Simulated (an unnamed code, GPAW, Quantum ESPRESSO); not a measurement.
# Bands by layer and vacuum level of monolayer T-TaSe2, part 4 of 8

Aim: the bands that angle-resolved photoemission would see on monolayer T-TaSe2, and the vacuum level. The plain 1×1 cell leaves out the charge-density wave that the real sheet forms. Spin–orbit coupling is left out of the bands unless a step names it.

unnamed code, Quantum ESPRESSO 7.5 and GPAW 26.7.0; DFT, LDA, plane-wave PAW, default files, scalar-relativistic (the session's first sound run).

So far, work function, upper face (eV): step 3 (relaxation) 4.92; step 4 (layer-resolved bands, DOS and potential) 4.92.

## (5) Quantum ESPRESSO: self-consistent run

This step: DFT, LDA, plane waves, ultrasoft GBRV pseudopotentials, scalar-relativistic (Quantum ESPRESSO 7.5).

The main run's cell is run in Quantum ESPRESSO, with other potentials, to see which digits hang on the program.

scf.in reads:

```
&control
  calculation = 'scf'
  prefix = 'pes'
  outdir = './tmp'
  pseudo_dir = './pp'
  tprnfor = .true.
/
&system
  ibrav = 0
  nat = 3
  ntyp = 2
  ecutwfc = 40.0
  ecutrho = 200.0
  occupations = 'smearing'
  nbnd = 21
  smearing = 'fd'
  degauss = 0.00367
  nspin = 2
  starting_magnetization(2) = -0.046
/
&electrons
  conv_thr = 1.8e-08
  mixing_beta = 0.3
  electron_maxstep = 120
  mixing_mode = 'local-TF'
/
ATOMIC_SPECIES
Se 78.9710 se_lda_v1.uspp.F.UPF
Ta 180.9479 ta_lda_v1.uspp.F.UPF
CELL_PARAMETERS angstrom
 3.360697161 -0.000000000 -0.000000000
 -1.680348580 2.910449116 -0.000000000
 -0.000000000 -0.000000000 18.255018111
ATOMIC_POSITIONS crystal
Se 0.333333333 0.666666667 0.590966557
Ta 0.000000000 0.000000000 0.500000000
Se 0.666666667 0.333333333 0.409033443
K_POINTS automatic
12 12 1 0 0 0
```

Started as:

```console
OMP_NUM_THREADS=1 mpirun -n 4 pw.x -nk 4 -in scf.in > scf.out
```

The log of the run:

```text
Program PWSCF v.7.5 starts

     This program is part of the open-source Quantum ESPRESSO suite
     for quantum simulation of materials; please cite
         "P. Giannozzi et al., J. Phys.:Condens. Matter 21 395502 (2009);
         "P. Giannozzi et al., J. Phys.:Condens. Matter 29 465901 (2017);
         "P. Giannozzi et al., J. Chem. Phys. 152 154105 (2020);
          URL
     in publications or presentations arising from this work. More details at

     Parallel version (MPI & OpenMP), running on       4 processor cores
     Number of MPI processes:                 4
     Threads/MPI process:                     1

     MPI processes distributed on     1 nodes
     91624 MiB available memory on the printing compute node when the environment starts

     Current dimensions of program PWSCF are:
     Max number of different atomic species (ntypx) = 10
     Max number of k-points (npk) =  40000
     Max angular momentum in pseudopotentials (lmaxx) =  4
     Message from routine setup:
     using ibrav=0 with symmetry is DISCOURAGED, use correct ibrav instead

     K-points division:     npool     =       4
     Subspace diagonalization in iterative solution of the eigenvalue problem:
     a serial algorithm will be used

     G-vector sticks info
     --------------------
     sticks:   dense  smooth     PW     G-vecs:    dense   smooth      PW
     Sum         559     439    139                57713    41149    6863

     Using Slab Decomposition

     bravais-lattice index     =            0
     lattice parameter (alat)  =       6.3508  a.u.
     unit-cell volume          =    1204.9479 (a.u.)^3
     number of atoms/cell      =            3
     number of atomic types    =            2
     number of electrons       =        25.00
     number of Kohn-Sham states=           21
     kinetic-energy cutoff     =      40.0000  Ry
     charge density cutoff     =     200.0000  Ry
     scf convergence threshold =      1.8E-08
     mixing beta               =       0.3000
     number of iterations used =            8  local-TF  mixing
     Exchange-correlation= SLA  PZ   NOGX NOGC
                           (   1   1   0   0   0   0   0)

     celldm(1)=   6.350797  celldm(2)=   0.000000  celldm(3)=   0.000000
     celldm(4)=   0.000000  celldm(5)=   0.000000  celldm(6)=   0.000000

     crystal axes: (cart. coord. in units of alat)
               a(1) = (   1.000000  -0.000000  -0.000000 )
               a(2) = (  -0.500000   0.866025  -0.000000 )
               a(3) = (  -0.000000  -0.000000   5.431914 )

     reciprocal axes: (cart. coord. in units 2 pi/alat)
               b(1) = (  1.000000  0.577350  0.000000 )
               b(2) = (  0.000000  1.154701  0.000000 )
               b(3) = (  0.000000  0.000000  0.184097 )

     PseudoPot. # 1 for Se read from file:
     ./pp/se_lda_v1.uspp.F.UPF
     Pseudo is Ultrasoft + core correction, Zval =  6.0
     Generated by new atomic code, or converted to UPF format
     Using radial grid of  877 points,  6 beta functions with:
                l(1) =   0
                l(2) =   0
                l(3) =   1
                l(4) =   1
                l(5) =   2
                l(6) =   2
     Q(r) pseudized with  8 coefficients,  rinner =    1.300   1.300   1.300
                                                       1.300   1.300

     PseudoPot. # 2 for Ta read from file:
     ./pp/ta_lda_v1.uspp.F.UPF
     Pseudo is Ultrasoft + core correction, Zval = 13.0
     Generated by new atomic code, or converted to UPF format
     Using radial grid of  921 points,  7 beta functions with:
                l(1) =   0
                l(2) =   0
                l(3) =   1
                l(4) =   1
                l(5) =   2
                l(6) =   2
                l(7) =   3
     Q(r) pseudized with  6 coefficients,  rinner =    1.300   1.300   1.300
                                                       1.300   1.300   1.300
                                                       1.300

     atomic species   valence    mass     pseudopotential
     Se                6.00    78.97100     Se( 1.00)
     Ta               13.00   180.94790     Ta( 1.00)

     Starting magnetic structure
     atomic species   magnetization
     Se              0.000
     Ta             -0.046

     12 Sym. Ops., with inversion, found

   Cartesian axes

     site n.     atom                  positions (alat units)
         1        Se     tau(   1) = (  -0.0000000   0.5773503   3.2100795  )
         2        Ta     tau(   2) = (   0.0000000   0.0000000   2.7159570  )
         3        Se     tau(   3) = (   0.5000000   0.2886751   2.2218345  )

     number of k points=    19  Fermi-Dirac smearing, width (Ry)=  0.0037
                       cart. coord. in units 2pi/alat
        k(    1) = (   0.0000000   0.0000000   0.0000000), wk =   0.0069444
        k(    2) = (   0.0000000   0.0962250   0.0000000), wk =   0.0416667
        k(    3) = (   0.0000000   0.1924501   0.0000000), wk =   0.0416667
        k(    4) = (   0.0000000   0.2886751   0.0000000), wk =   0.0416667
        k(    5) = (   0.0000000   0.3849002   0.0000000), wk =   0.0416667
        k(    6) = (   0.0000000   0.4811252   0.0000000), wk =   0.0416667
        k(    7) = (   0.0000000  -0.5773503   0.0000000), wk =   0.0208333
        k(    8) = (   0.0833333   0.1443376   0.0000000), wk =   0.0416667
        k(    9) = (   0.0833333   0.2405626   0.0000000), wk =   0.0833333
        k(   10) = (   0.0833333   0.3367877   0.0000000), wk =   0.0833333
        k(   11) = (   0.0833333   0.4330127   0.0000000), wk =   0.0833333
        k(   12) = (   0.0833333   0.5292377   0.0000000), wk =   0.0833333
        k(   13) = (   0.1666667   0.2886751   0.0000000), wk =   0.0416667
        k(   14) = (   0.1666667   0.3849002   0.0000000), wk =   0.0833333
        k(   15) = (   0.1666667   0.4811252   0.0000000), wk =   0.0833333
        k(   16) = (   0.1666667   0.5773503   0.0000000), wk =   0.0416667
        k(   17) = (   0.2500000   0.4330127   0.0000000), wk =   0.0416667
        k(   18) = (   0.2500000   0.5292377   0.0000000), wk =   0.0833333
        k(   19) = (   0.3333333   0.5773503   0.0000000), wk =   0.0138889

     Dense  grid:    57713 G-vectors     FFT dimensions: (  30,  30, 160)

     Smooth grid:    41149 G-vectors     FFT dimensions: (  25,  25, 144)

     Generating pointlists ...
     new r_m :   0.3135 (alat units)  1.9908 (a.u.) for type    1
[...]
negative rho (up, down):  4.694E-02 4.695E-02

     total energy              =    -228.46139497 Ry
     estimated scf accuracy    <       0.00000302 Ry

     total magnetization       =    -0.00 Bohr mag/cell
     absolute magnetization    =     0.00 Bohr mag/cell

     iteration # 11     ecut=    40.00 Ry     beta= 0.30
     Davidson diagonalization with overlap
     ethr =  1.21E-08,  avg # of iterations =  5.5

     negative rho (up, down):  4.695E-02 4.695E-02

     total energy              =    -228.46139824 Ry
     estimated scf accuracy    <       0.00000013 Ry

     total magnetization       =    -0.00 Bohr mag/cell
     absolute magnetization    =     0.00 Bohr mag/cell

     iteration # 12     ecut=    40.00 Ry     beta= 0.30
     Davidson diagonalization with overlap
     ethr =  5.11E-10,  avg # of iterations =  3.9

     negative rho (up, down):  4.695E-02 4.695E-02

     Magnetic moment per site  (integrated on atomic sphere of radius R)
     atom   1 (R=0.313)  charge=  3.9632  magn=  0.0000
     atom   2 (R=0.313)  charge=  9.8824  magn= -0.0003
     atom   3 (R=0.313)  charge=  3.9632  magn=  0.0000

     End of self-consistent calculation

 ------ SPIN UP ------------

          k = 0.0000 0.0000 0.0000 (  5157 PWs)   bands (ev):

   -68.0067 -34.4905 -34.4400 -34.4400 -14.4957 -13.2899  -5.8457  -2.4727
    -2.4727  -2.1877   0.4228   0.7761   0.7761   0.8130   0.8130   4.4806
     4.8024   4.8024   4.9539   5.3692   6.2635

          k = 0.0000 0.0962 0.0000 (  5161 PWs)   bands (ev):

   -68.0059 -34.4865 -34.4595 -34.4444 -14.3911 -13.2556  -5.7081  -3.0558
    -2.4211  -1.7313  -0.4168   0.0674   0.4875   1.3230   1.5068   4.2396
     4.7219   4.7476   5.1484   5.6028   6.8334

          k = 0.0000 0.1925 0.0000 (  5183 PWs)   bands (ev):

   -68.0036 -34.5120 -34.4754 -34.4567 -14.0927 -13.1577  -5.3210  -3.7130
    -2.3239  -1.9754  -1.3769  -0.5187   0.3063   1.5970   2.0544   3.6823
     4.7104   5.1839   5.5898   6.1217   7.5645

          k = 0.0000 0.2887 0.0000 (  5177 PWs)   bands (ev):

   -68.0005 -34.5822 -34.4731 -34.4606 -13.6527 -13.0070  -4.8449  -4.1570
    -3.3883  -2.3372  -1.5292  -0.8130  -0.1306   1.9357   2.4046   3.8296
     4.8200   5.7963   6.2270   6.6979   7.2829

          k = 0.0000 0.3849 0.0000 (  5151 PWs)   bands (ev):

   -67.9973 -34.6515 -34.4892 -34.4457 -13.2001 -12.7876  -5.1116  -4.4118
    -3.8100  -2.5110  -1.9854  -0.8319  -0.5170   2.4723   2.7049   4.5085
     4.9898   6.0279   6.5278   6.7301   7.3100

          k = 0.0000 0.4811 0.0000 (  5133 PWs)   bands (ev):

   -67.9951 -34.7015 -34.5011 -34.4347 -12.9518 -12.4629  -5.9074  -4.5316
    -3.6102  -2.6880  -2.2178  -0.7808  -0.7188   3.0181   3.1665   4.9110
     5.1082   5.6397   5.8494   7.4456   7.9104

          k = 0.0000-0.5774 0.0000 (  5130 PWs)   bands (ev):

   -67.9942 -34.7198 -34.5055 -34.4306 -12.8877 -12.2912  -6.2448  -4.4745
    -3.7355  -2.7565  -2.1196  -0.7945  -0.7600   3.1703   3.6428   4.7079
     5.1055   5.1472   6.3710   7.1812   8.4041

          k = 0.0833 0.1443 0.0000 (  5179 PWs)   bands (ev):

   -68.0043 -34.4945 -34.4791 -34.4537 -14.1893 -13.1896  -5.4431  -3.5434
    -2.3858  -1.5392  -1.3411  -0.5751   0.5329   1.6421   1.7440   3.9428
     4.4985   5.0532   5.4593   5.9701   7.3901

          k = 0.0833 0.2406 0.0000 (  5184 PWs)   bands (ev):

[...]
4.4220   5.5600   6.0235   6.5094   7.7904

          k = 0.0833 0.3368 0.0000 (  5159 PWs)   bands (ev):

[...]
4.7744   6.2473   6.6537   6.9325   7.3058

          k = 0.0833 0.4330 0.0000 (  5153 PWs)   bands (ev):

[...]
5.2341   5.9523   6.6567   7.2221   7.8579

          k = 0.0833 0.5292 0.0000 (  5131 PWs)   bands (ev):

[...]
4.9659   5.7077   6.4090   7.9396   8.1601

          k = 0.1667 0.2887 0.0000 (  5153 PWs)   bands (ev):

[...]
4.6819   6.1364   6.6788   7.0765   7.5837

          k = 0.1667 0.3849 0.0000 (  5150 PWs)   bands (ev):

[...]
5.2785   6.7754   6.9191   7.4159   7.7695

          k = 0.1667 0.4811 0.0000 (  5134 PWs)   bands (ev):

[...]
5.4409   6.4027   6.9739   7.7725   8.3410

          k = 0.1667 0.5774 0.0000 (  5114 PWs)   bands (ev):

[...]
5.0874   6.4646   6.8187   8.4408   8.6588

          k = 0.2500 0.4330 0.0000 (  5130 PWs)   bands (ev):

[...]
------ SPIN DOWN ----------

[...]
k = 0.0000-0.5774 0.0000 (  5130 PWs)   bands (ev):

[...]
k = 0.0833 0.5292 0.0000 (  5131 PWs)   bands (ev):

[...]
4.9657   5.7075   6.4088   7.9395   8.1599

          k = 0.1667 0.2887 0.0000 (  5153 PWs)   bands (ev):

[...]
4.6817   6.1363   6.6787   7.0765   7.5835

          k = 0.1667 0.3849 0.0000 (  5150 PWs)   bands (ev):

[...]
5.2783   6.7753   6.9189   7.4158   7.7694

          k = 0.1667 0.4811 0.0000 (  5134 PWs)   bands (ev):

[...]
5.4407   6.4025   6.9737   7.7724   8.3410

          k = 0.1667 0.5774 0.0000 (  5114 PWs)   bands (ev):

   -67.9937 -34.6962 -34.5500 -34.4278 -12.7080 -12.3081  -5.8419  -4.5129
    -3.5166  -3.1081  -2.7895  -2.2028   0.5913   2.8209   3.2026   4.1743
     5.0871   6.4644   6.8185   8.4407   8.6587

          k = 0.2500 0.4330 0.0000 (  5130 PWs)   bands (ev):

   -67.9944 -34.6672 -34.5600 -34.4313 -12.6335 -12.6008  -5.1818  -4.5745
    -3.4166  -3.2562  -3.1655  -2.2146   1.4526   1.4544   3.5231   3.6612
     5.6799   6.6513   7.4624   7.4975   8.2480

          k = 0.2500 0.5292 0.0000 (  5113 PWs)   bands (ev):

   -67.9932 -34.6693 -34.5889 -34.4260 -12.5493 -12.3736  -5.3562  -4.5850
    -3.9015  -3.2218  -3.0098  -2.5221   1.2947   2.1422   2.9782   4.1344
     5.3654   6.4410   7.5258   8.2200   9.1181

          k = 0.3333 0.5774 0.0000 (  5124 PWs)   bands (ev):

   -67.9928 -34.6351 -34.6351 -34.4239 -12.4062 -12.4062  -4.9070  -4.6270
    -4.6270  -2.9903  -2.9077  -2.9077   1.9932   1.9932   2.2454   4.8355
     4.8355   6.1663   8.5863   8.5863   8.6078

     the Fermi energy is     0.4554 ev

!    total energy              =    -228.46139832 Ry
     estimated scf accuracy    <          9.6E-09 Ry
     smearing contrib. (-TS)   =      -0.00099476 Ry
     internal energy E=F+TS    =    -228.46040356 Ry

     The total energy is F=E-TS. E is the sum of the following terms:
     one-electron contribution =    -769.45849694 Ry
     hartree contribution      =     385.69258561 Ry
     xc contribution           =    -100.77331699 Ry
     ewald contribution        =     256.07882475 Ry

     total magnetization       =    -0.00 Bohr mag/cell
     absolute magnetization    =     0.00 Bohr mag/cell

     convergence has been achieved in  12 iterations

     negative rho (up, down):  4.695E-02 4.695E-02

     Forces acting on atoms (cartesian axes, Ry/au):

     atom    1 type  1   force =     0.00000000    0.00000000    0.00526245
     atom    2 type  2   force =    -0.00000000    0.00000000    0.00000000
     atom    3 type  1   force =     0.00000000    0.00000000   -0.00526245

     Total force =     0.007442     Total SCF correction =     0.000019

     XML data file, charge density, pseudopotentials, collected wavefunctions

     Called by init_run:

     Called by electrons:

     Called by c_bands:

     Called by *egterg:

     Called by h_psi:

     General routines

     Parallel routines

=------------------------------------------------------------------------------=
   JOB DONE.
=------------------------------------------------------------------------------=
```

Hardware: 4 MPI ranks of AMD EPYC 9R45 (Zen 5), shared host.

Numbers from this step:

* free energy: -3108.3757 eV
* Fermi energy: 0.4554 eV

## (6) Quantum ESPRESSO: planar potential

pp.x writes the bare plus Hartree potential and average.x takes its planar mean, whose flat part in the vacuum is the vacuum level.

pp.in reads:

```
&inputpp
  prefix = 'pes'
  outdir = './tmp'
  filplot = 'v.dat'
  plot_num = 11
/
```

average.in reads:

```
1
v.dat
1.0
400
3
3.779
```

Started as:

```console
OMP_NUM_THREADS=1 pp.x -in pp.in > pp.out
OMP_NUM_THREADS=1 average.x < average.in > average.out
```

The log of the run:

```text
[banner, memory and clock lines left out]
Program POST-PROC v.7.5 starts

          URL

     ./tmp/pes.save/

     IMPORTANT: XC functional enforced from input :
     Exchange-correlation= PZ
                           (   1   1   0   0   0   0   0)
     Any further DFT definition will be discarded
     Please, verify this is what you really want

     G-vector sticks info

     negative rho (up, down):  4.695E-02 4.695E-02

     Calling punch_plot, plot_num =  11
     Writing data to file  v.dat
     Message from routine chdens:
     namelist plot not found or invalid, exiting

Note: The following floating-point exceptions are signalling: IEEE_DENORMAL
```

Numbers from this step:

```
work function, upper face : 4.923 eV
work function, lower face : 4.923 eV
```

From the Fermi level. Table of planar mean, electrostatic potential by z:

```csv
z (Å),"planar mean, electrostatic potential (eV)"
0.0,4.92
0.5,4.92
1.0,4.92
1.5,4.92
2.0,4.92
2.5,4.92
3.0,4.92
3.5,4.92
4.0,4.92
4.5,4.92
5.0,4.89
5.5,4.78
6.0,4.29
6.5,2.08
7.0,-7.17
7.5,-16.0
8.0,-8.13
8.5,-6.02
9.0,-6.78
9.5,-6.65
10.0,-5.62
10.5,-13.1
11.0,-13.7
11.5,-1.15
12.0,3.56
12.5,4.62
13.0,4.86
13.5,4.91
14.0,4.92
14.5,4.92
15.0,4.92
15.5,4.92
16.0,4.92
16.5,4.92
17.0,4.92
17.5,4.92
18.0,4.92
```

(Continued in part 5 of 8.)

[Logs are printed without paths, hosts, clocks, repeated set-up lines and the standing remarks that a program may print on its own settings, such as how far it seeks lower states.]

[Hosts, paths, dates, database ids (printed as entryN), source tags and the programs' standing remarks are cut or masked in the printed files.]

[Maps of the electrostatic potential energy from the unnamed code leave out the sawtooth potential of an applied field or a dipole correction, so their vacuum need not be flat; work functions include it.]
